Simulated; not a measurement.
# AlN (P6_3mc):C_N, thermodynamic levels from a 72-atom cell

Wanted: the transition levels of a substitutional impurity in AlN (P6_3mc), from a cell of 72 host atoms with 1 N taken out and 1 C put in.

Method: place-levels on r2SCAN runs: charge-transition levels and formation energies with image-charge correction and potential alignment at the atomic sites.

Most raw output is cut from this account.

### Step 1. Starting point

The cell holds 72 atoms: 36 Al, 35 N and 1 C. Cell: a = 9.320 Å, b = 9.320 Å, c = 9.957 Å, α = 90.0°, β = 90.0°, γ = 120.0°. It derives from AlN (space group P6_3mc). Nearest the centre at fractional (0.556, 0.444, 0.440): C35 at 0.00 Å, Al26 at 1.89 Å, Al58 at 1.89 Å, Al34 at 1.89 Å, Al33 at 1.90 Å, N32 at 3.07 Å, N28 at 3.07 Å, N64 at 3.07 Å.

Coordinates:

Known beforehand: the electronic dielectric constant, (4.48, 4.48, 4.71), and the static one, (8.13, 8.13, 9.66), from a response run on this crystal (DFPT, PBEsol) at that run's own cell.

The cell's shortest repeat is 9.3 Å.

### Step 2. The runs of each charge state

Levels follow from differences of total energies between charge states, each relaxed by itself.

Random displacements of about 0.05 Å break the site symmetry at the start, so that the relaxation can reach a distorted minimum if there is one. Forces are taken at one point at (¼, ¼, ¼). The cell holds 1 electron more than the neutral one, with a uniform background that keeps it neutral on the whole.

The sampling was tested on the host first: at the k-points planned (1x1x1 shifted 0.25 0.25 0.25) its energy lies -0.014 eV an atom from the dense-mesh value, under the bound of 0.02 eV set for this test; that bounds the host's error, not the defect's.

One state's input; the others differ in charge, spin, start and seed, and in occupations where the table says so.

Contents of qm1.relax/input.yaml:

```yaml
crystal:
  lattice:
    - [9.32008818, 9.0e-08, 0.0]
    - [-4.66004417, 8.07143309, 0.0]
    - [0.0, 0.0, 9.95712071]
  atoms:
    - { symbol: Al, position: [0.22222222, 0.11111111, 0.24960226] }
    - { symbol: Al, position: [0.11111111, 0.22222222, 0.49960226] }
    - { symbol: "N", position: [0.22222222, 0.11111111, 0.44039774] }
    - { symbol: "N", position: [0.11111111, 0.22222222, 0.19039774] }
    - { symbol: Al, position: [0.22222222, 0.11111111, 0.74960226] }
    - { symbol: Al, position: [0.11111111, 0.22222222, 0.99960226] }
    - { symbol: "N", position: [0.22222222, 0.11111111, 0.94039774] }
    - { symbol: "N", position: [0.11111111, 0.22222222, 0.69039774] }
    - { symbol: Al, position: [0.22222222, 0.44444444, 0.24960226] }
    - { symbol: Al, position: [0.11111111, 0.55555556, 0.49960226] }
    - { symbol: "N", position: [0.22222222, 0.44444444, 0.44039774] }
    - { symbol: "N", position: [0.11111111, 0.55555556, 0.19039774] }
    - { symbol: Al, position: [0.22222222, 0.44444444, 0.74960226] }
    - { symbol: Al, position: [0.11111111, 0.55555556, 0.99960226] }
    - { symbol: "N", position: [0.22222222, 0.44444444, 0.94039774] }
    - { symbol: "N", position: [0.11111111, 0.55555556, 0.69039774] }
    - { symbol: Al, position: [0.22222222, 0.77777778, 0.24960226] }
    - { symbol: Al, position: [0.11111111, 0.88888889, 0.49960226] }
    - { symbol: "N", position: [0.22222222, 0.77777778, 0.44039774] }
    - { symbol: "N", position: [0.11111111, 0.88888889, 0.19039774] }
    - { symbol: Al, position: [0.22222222, 0.77777778, 0.74960226] }
    - { symbol: Al, position: [0.11111111, 0.88888889, 0.99960226] }
    - { symbol: "N", position: [0.22222222, 0.77777778, 0.94039774] }
    - { symbol: "N", position: [0.11111111, 0.88888889, 0.69039774] }
    - { symbol: Al, position: [0.55555556, 0.11111111, 0.24960226] }
    - { symbol: Al, position: [0.44444444, 0.22222222, 0.49960226] }
    - { symbol: "N", position: [0.55555556, 0.11111111, 0.44039774] }
    - { symbol: "N", position: [0.44444444, 0.22222222, 0.19039774] }
    - { symbol: Al, position: [0.55555556, 0.11111111, 0.74960226] }
    - { symbol: Al, position: [0.44444444, 0.22222222, 0.99960226] }
    - { symbol: "N", position: [0.55555556, 0.11111111, 0.94039774] }
    - { symbol: "N", position: [0.44444444, 0.22222222, 0.69039774] }
    - { symbol: Al, position: [0.55555556, 0.44444444, 0.24960226] }
    - { symbol: Al, position: [0.44444444, 0.55555556, 0.49960226] }
    - { symbol: C, position: [0.55555556, 0.44444444, 0.44039774] }
    - { symbol: "N", position: [0.44444444, 0.55555556, 0.19039774] }
    - { symbol: Al, position: [0.55555556, 0.44444444, 0.74960226] }
    - { symbol: Al, position: [0.44444444, 0.55555556, 0.99960226] }
    - { symbol: "N", position: [0.55555556, 0.44444444, 0.94039774] }
    - { symbol: "N", position: [0.44444444, 0.55555556, 0.69039774] }
    - { symbol: Al, position: [0.55555556, 0.77777778, 0.24960226] }
    - { symbol: Al, position: [0.44444444, 0.88888889, 0.49960226] }
    - { symbol: "N", position: [0.55555556, 0.77777778, 0.44039774] }
    - { symbol: "N", position: [0.44444444, 0.88888889, 0.19039774] }
    - { symbol: Al, position: [0.55555556, 0.77777778, 0.74960226] }
    - { symbol: Al, position: [0.44444444, 0.88888889, 0.99960226] }
    - { symbol: "N", position: [0.55555556, 0.77777778, 0.94039774] }
    - { symbol: "N", position: [0.44444444, 0.88888889, 0.69039774] }
    - { symbol: Al, position: [0.88888889, 0.11111111, 0.24960226] }
    - { symbol: Al, position: [0.77777778, 0.22222222, 0.49960226] }
    - { symbol: "N", position: [0.88888889, 0.11111111, 0.44039774] }
    - { symbol: "N", position: [0.77777778, 0.22222222, 0.19039774] }
    - { symbol: Al, position: [0.88888889, 0.11111111, 0.74960226] }
    - { symbol: Al, position: [0.77777778, 0.22222222, 0.99960226] }
    - { symbol: "N", position: [0.88888889, 0.11111111, 0.94039774] }
    - { symbol: "N", position: [0.77777778, 0.22222222, 0.69039774] }
    - { symbol: Al, position: [0.88888889, 0.44444444, 0.24960226] }
    - { symbol: Al, position: [0.77777778, 0.55555556, 0.49960226] }
    - { symbol: "N", position: [0.88888889, 0.44444444, 0.44039774] }
    - { symbol: "N", position: [0.77777778, 0.55555556, 0.19039774] }
    - { symbol: Al, position: [0.88888889, 0.44444444, 0.74960226] }
    - { symbol: Al, position: [0.77777778, 0.55555556, 0.99960226] }
    - { symbol: "N", position: [0.88888889, 0.44444444, 0.94039774] }
    - { symbol: "N", position: [0.77777778, 0.55555556, 0.69039774] }
    - { symbol: Al, position: [0.88888889, 0.77777778, 0.24960226] }
    - { symbol: Al, position: [0.77777778, 0.88888889, 0.49960226] }
    - { symbol: "N", position: [0.88888889, 0.77777778, 0.44039774] }
    - { symbol: "N", position: [0.77777778, 0.88888889, 0.19039774] }
    - { symbol: Al, position: [0.88888889, 0.77777778, 0.74960226] }
    - { symbol: Al, position: [0.77777778, 0.88888889, 0.99960226] }
    - { symbol: "N", position: [0.88888889, 0.77777778, 0.94039774] }
    - { symbol: "N", position: [0.77777778, 0.88888889, 0.69039774] }
  host:
    repeats: [3, 3, 2]
    atoms:
      - { symbol: Al, position: [0.66666667, 0.33333333, 0.49920451] }
      - { symbol: Al, position: [0.33333333, 0.66666667, 0.99920451] }
      - { symbol: "N", position: [0.66666667, 0.33333333, 0.88079549] }
      - { symbol: "N", position: [0.33333333, 0.66666667, 0.38079549] }
total_charge: -1
basis:
  ecutwfc: 500
  xc_grid: 2
hamiltonian:
  xc: r2scan
kpoints:
  mp_grid: { grid: [1, 1, 1], shift: [0.25, 0.25, 0.25] }
scf:
  occupations: { method: fixed }
  max_iter: 100
output:
  forces: true
  charged_corrections:
    epsilon: [4.48, 4.48, 4.71]
    static_epsilon: [8.13, 8.13, 9.66]
    defect_position: [0.555556, 0.444444, 0.440398]
relax:
  f_tol: 0.02
  max_steps: 80
  random_displacement: { amplitude: 0.05, seed: 5746 }
checkpoint:
  write: "../qm1.relax.run"
  compress: false
  write_wavefunctions: true
  write_every: 100000
```

Started as:

```console
$ dft run input.yaml --threads 4 --pin off --max-ram 7536MiB --backend cpu --events-out ev --progress --plain --runs-dir out
```

The relaxed structure is kept and the sampling changed to a 2×2×2 shifted mesh.

The run of this state that the levels use, under r2SCAN:

Contents of qm1.point/input.yaml:

```yaml
crystal:
  checkpoint: "../qm1.relax.run"
  host: checkpoint
total_charge: -1
basis:
  ecutwfc: 500
  xc_grid: 2
hamiltonian:
  xc: r2scan
kpoints:
  mp_grid: { grid: [2, 2, 2], shift: [0.5, 0.5, 0.5] }
scf:
  occupations: { method: fermi_dirac, width: 0.01 }
  max_iter: 100
output:
  forces: true
  eigenvalues: true
  charged_corrections:
    epsilon: [4.48, 4.48, 4.71]
    static_epsilon: [8.13, 8.13, 9.66]
    defect_position: [0.555556, 0.444444, 0.440398]
  eigenstates: { localisation: true }
  populations: true
  band_densities: [{ bands: [v1, v1] }, { bands: [c1, c1] }]
  write_density: true
  write_potential: true
  volumetric_format: npy
  elf: true
checkpoint:
  read: "../qm1.relax.run"
  write: "../qm1.point.run"
  compress: false
  write_wavefunctions: false
  write_every: 100000
```

Relaxations under r2SCAN at one point at (¼, ¼, ¼); times on 4 threads of Arm Neoverse V1, shared host:

| charge | moment (μB) | occupations | outcome | steps | largest displacement against the far atoms (Å) | time |
| --- | --- | --- | --- | --- | --- | --- |
| −1 | 0 | fixed | converged | 7 | 0.07 | 91 s |
| 0 | 1 | fixed | converged | 6 | 0.09 | 3.4 min |
| +1 | 0 | fixed | converged | 10 | 0.22 | 2.2 min |
| +1 | 2 | fixed | converged | 7 | 0.16 | 3.8 min |

Single points under r2SCAN at a 2×2×2 shifted mesh; times on 4 threads of Arm Neoverse V1, shared host:

| charge | moment (μB) | occupations | outcome | time |
| --- | --- | --- | --- | --- |
| −1 | 0 | fermi-dirac | converged | 76 s |
| 0 | 1 | fermi-dirac | converged | 3 min |
| +1 | 0 | fermi-dirac | converged | 79 s |
| +1 | 2 | fermi-dirac | converged | 3.3 min |

Distances (Å) from C35 to the nearest atoms after relaxation with r2SCAN:

| charge | moment (μB) | 1. | 2. | 3. | 4. | 5. | 6. |
| --- | --- | --- | --- | --- | --- | --- | --- |
| −1 | 0 | Al 1.88 | Al 1.88 | Al 1.88 | Al 1.90 | Al 2.99 | N 3.09 |
| 0 | 1 | Al 1.92 | Al 1.94 | Al 1.94 | Al 2.00 | Al 3.00 | N 3.03 |
| +1 | 0 | Al 1.93 | Al 1.94 | Al 1.94 | Al 2.33 | Al 2.87 | N 2.91 |
| +1 | 2 | Al 1.97 | Al 1.98 | Al 2.06 | Al 2.11 | Al 3.03 | N 3.03 |

### Step 3. Placing the levels, r2SCAN

A charged cell interacts with its images and the background, and its potential has another zero than the host's. place-levels removes the first by a point-charge model, screened by the static dielectric constant since the ions have relaxed around the charge, and the second by comparing potentials at atoms far from the defect.

The host is a run of the defect-free crystal in the same cutoffs, grids and k-points, so that basis and sampling errors cancel in part in the differences. The host is run in a cell of 8 atoms on a matching mesh. Its band edges are searched through the zone by a band path, so the gap is smaller than, or equal to, that on the mesh. Chemical potentials are energies per atom of N (N2 molecule) and C (diamond), run with the same functional and cutoff. Carbon is taken as diamond, which semilocal functionals can put about 0.1 eV an atom over graphite.

Contents of levels.point.yaml:

```yaml
host:
  run: host.point.run
states: [qm1.point.run, q0_M1.point.run, qp1.point.run, qp1_M2.point.run]
geometry_from:
  qm1.point.run: qm1.relax.run
  q0_M1.point.run: q0_M1.relax.run
  qp1.point.run: qp1.relax.run
  qp1_M2.point.run: qp1_M2.relax.run
  host.point.run: host.relax.run
chemical_potentials:
  "N":
    energy: -384.812052
    dataset: "<sha256 of the dataset>"
  C:
    energy: -251.555749
    dataset: <sha256 of the dataset>
epsilon: [4.48, 4.48, 4.71]
static_epsilon: [8.13, 8.13, 9.66]
vertical:
  - { from: qm1.point.run, to: qm1.point_neutral.run }
  - { from: qp1.point.run, to: qp1.point_neutral.run }
  - { from: qp1_M2.point.run, to: qp1_M2.point_neutral.run }
```

Started as:

```console
$ dft place-levels levels.point.yaml -- --threads 4 --pin off --max-ram 7536MiB
```

Run time: 0.55 s. Hardware: 4 threads of Arm Neoverse V1, shared host.

Levels between the charges placed, in eV above the valence top:

|  | gap (eV) | (+1/0) | (0/−1) |
| --- | --- | --- | --- |
| r2SCAN | 4.88 | 0.21 | 1.22 |

Corrections by state:

| charge | moment (μB) | image terms and alignment (eV) | band filling (eV) | ε used | over the lowest of its charge, as the program ranks them, band filling apart (eV) |
| --- | --- | --- | --- | --- | --- |
| +1 | 2.0 | 0.238 | - | principal values (8.13, 8.13, 9.66) | 0.000 |
| 0 | 1.0 | 0.000 | - | - | 0.000 |
| −1 | 0.0 | 0.258 | - | principal values (8.13, 8.13, 9.66) | 0.000 |
| +1 | 0.0 | 0.226 | - | principal values (8.13, 8.13, 9.66) | 0.446 |

The charged structures listed were also run neutral, and place-levels reads from each pair, by the potential or the spins, how wide the charge is by which they differ; that can be the carrier of either run.

| charge | rms radius (Å) | spread where it is widest against the cell (Å) | wide from (Å) | reading |
| --- | --- | --- | --- | --- |
| +1 | 1.3 | 0.85 | 1.40 | narrow |
| −1 | 2.2 | 1.88 | 1.72 | wide |

The neutral runs of these pairs need not share the spin of the lowest neutral state, and very wide values only mean spread over the cell.

From the program's caveats on the states, each cut to its opening words:

- charge +1 (2 μB), 0 (1 μB): flagged: stability check not made
- charge −1: it parts from the run at its places by a charge that spreads by about 1.9 Å along one vector (1.7 Å or more is wide), by its potential at epsilon [4.48, 4.48, [...]
- charge +1: it parts from the run at its places by a charge that spreads by about 1.8 Å along one vector (1.7 Å or more is wide), by the spins about the atoms, where the [...]

Chemical potentials of the elements' reference phases, run alike. Formation energy by charge state (elemental references; gap 4.88 eV):

| charge | at valence top (eV) | at conduction bottom (eV) | correction included (eV) |
| --- | --- | --- | --- |
| +1 | 4.82 | 9.71 | 0.24 |
| 0 | 5.04 | 5.04 | 0.00 |
| −1 | 6.25 | 1.37 | 0.26 |

Fermi level (eV), lowest formation energy (eV) and a bar from the least value:
```
     0.00       4.82 ############################
     0.44       5.04 ##############################
     0.89       5.04 ##############################
     1.33       4.92 #############################
     1.77       4.48 #########################
     2.22       4.04 ######################
     2.67       3.59 ##################
     3.11       3.14 ###############
     3.55       2.70 ###########
     4.00       2.26 #######
     4.44       1.81 ####
     4.88       1.37
```

### Step 4. Effect of the sampling

The relaxations' own energies give the levels at their sampling, for comparison.

Contents of levels.relax_mesh.yaml:

```yaml
host:
  run: host.relax.run
states: [qm1.relax.run, q0_M1.relax.run, qp1.relax.run, qp1_M2.relax.run]
chemical_potentials:
  "N":
    energy: -384.812052
    dataset: "<sha256 of the dataset>"
  C:
    energy: -251.555749
    dataset: <sha256 of the dataset>
```

Started as:

```console
$ dft place-levels levels.relax_mesh.yaml -- --threads 4 --pin off --max-ram 7536MiB
```

The job ended after 0.16 s (4 threads).

Levels between neighbouring charges, in eV above the valence top:

|  | gap (eV) | (+1/0) | (0/−1) |
| --- | --- | --- | --- |
| one point at (¼, ¼, ¼) | 4.89 | 0.23 | 1.23 |
| a 2×2×2 shifted mesh | 4.88 | 0.21 | 1.22 |

Going from one point at (¼, ¼, ¼) to a 2×2×2 shifted mesh moves the levels that carry no band-filling term by up to 0.02 eV and formation energies against the elements by up to 0.04 eV.

### Step 5. Placing the levels, PBEsol

PBEsol on the same structure is run to see how far the result rests on the functional, though not on the errors that semilocal functionals share; the sampling changes too, to one point at (¼, ¼, ¼), so differences hold both changes.

Contents of qm1.pbesol/input.yaml:

```yaml
crystal:
  checkpoint: "../qm1.relax.run"
  host: checkpoint
total_charge: -1
basis:
  ecutwfc: 420
  xc_grid: 2
hamiltonian:
  xc: pbesol
kpoints:
  mp_grid: { grid: [1, 1, 1], shift: [0.25, 0.25, 0.25] }
scf:
  occupations: { method: fermi_dirac, width: 0.01 }
  max_iter: 100
output:
  forces: true
  eigenvalues: true
  charged_corrections:
    epsilon: [4.48, 4.48, 4.71]
    static_epsilon: [8.13, 8.13, 9.66]
    defect_position: [0.555556, 0.444444, 0.440398]
checkpoint:
  write: "../qm1.pbesol.run"
  compress: false
  write_wavefunctions: false
  write_every: 100000
```

Run time: 10 s. Hardware: 4 threads; peak memory 1.2 GiB; 38 s of CPU time.

Contents of levels.pbesol.yaml:

```yaml
host:
  run: host.pbesol.run
  levels_from: { run: edges.pbesol.run }
states: [qm1.pbesol.run, q0_M1.pbesol.run, qp1.pbesol.run, qp1_M2.pbesol.run]
geometry_from:
  qm1.pbesol.run: qm1.relax.run
  q0_M1.pbesol.run: q0_M1.relax.run
  qp1.pbesol.run: qp1.relax.run
  qp1_M2.pbesol.run: qp1_M2.relax.run
  host.pbesol.run: host.relax.run
chemical_potentials:
  "N":
    energy: -378.471758
    dataset: "<sha256 of the dataset>"
  C:
    energy: -246.667945
    dataset: <sha256 of the dataset>
```

Started as:

```console
$ dft place-levels levels.pbesol.yaml -- --threads 4 --pin off --max-ram 7536MiB
```

Elapsed: 0.05 s, on 4 threads.

The program refused the input before any cycle.

The program's message: “Error: geometry_from (host.relax.run): name the neutral relaxation on whose last places the host stands, to 0.0002 Å”

### Step 6. Another choice

In this try the input is made faulty on purpose, to show what that does.

Another version of the file is tried.

levels.try0.yaml is levels.point.yaml with these lines changed:

```diff
-  run: host.point.run
+  run: qm1.point.run
```

Started as:

```console
$ dft place-levels levels.try0.yaml -- --threads 4 --pin off --max-ram 7536MiB
```

It took 0.01 s on 4 threads of Arm Neoverse V1, shared host.

The change: a defect cell named as host.

The command refused this file.

### Step 7. Summary of results

- gap of the host: 4.88 eV (r2SCAN)
- level (plus 1/0): 0.21 eV above the valence top
- level (0/minus 1): 1.22 eV above the valence top
- lowest of the charges placed, just above the valence top (0.02 eV): +1
- lowest of the charges placed, just below the conduction bottom (0.02 eV): −1
- lowest formation energy at mid-gap of the charges run, elemental references: 3.81 eV

In words: Of the charges placed (−1, 0 and +1), the lowest changes at 0.21 eV (+1/0) and 1.22 eV (0/−1) above the valence top, in a gap of 4.88 eV. (+1/0) lies nearer to a band edge than the share of the finite-size correction in it (0.24 eV), and that correction holds for a localised charge alone. Charges above +1 and below −1 were not placed, so these runs say nothing of levels that involve them. States placed: +1 at 2 μB and 0 μB; 0 at 1 μB; −1 at 0 μB. Other spin states or structures, where not listed, weren't placed. C is taken at its element; compounds, which aren't counted here, bound the chemical potentials and would shift these formation energies. Going from one point at (¼, ¼, ¼) to a 2×2×2 shifted mesh moves the levels that carry no band-filling term by up to 0.02 eV and formation energies against the elements by up to 0.04 eV. What this leaves open: r2SCAN makes the gap too small and tends to spread out bound carriers; where a gas molecule sets a chemical potential or the host's formation energy, its binding is uncorrected.

[Logs are printed without paths, hosts, clocks, repeated set-up lines and the standing remarks that a program may print on its own settings, such as how far it seeks lower states.]

[Hosts, paths, dates, database ids (printed as entryN), source tags and the programs' standing remarks are cut or masked in the printed files.]

[Where a table of states has a column of steps, it counts the stored structures, which are thinned; the runs took as many ionic steps or more.]

[A defect's name tells the site on which it was built; relaxed atoms can leave that site.]

[For some hosts the program warned that the k-mesh of the response run may be too coarse for force constants and the static dielectric constant; such warnings are not shown here.]
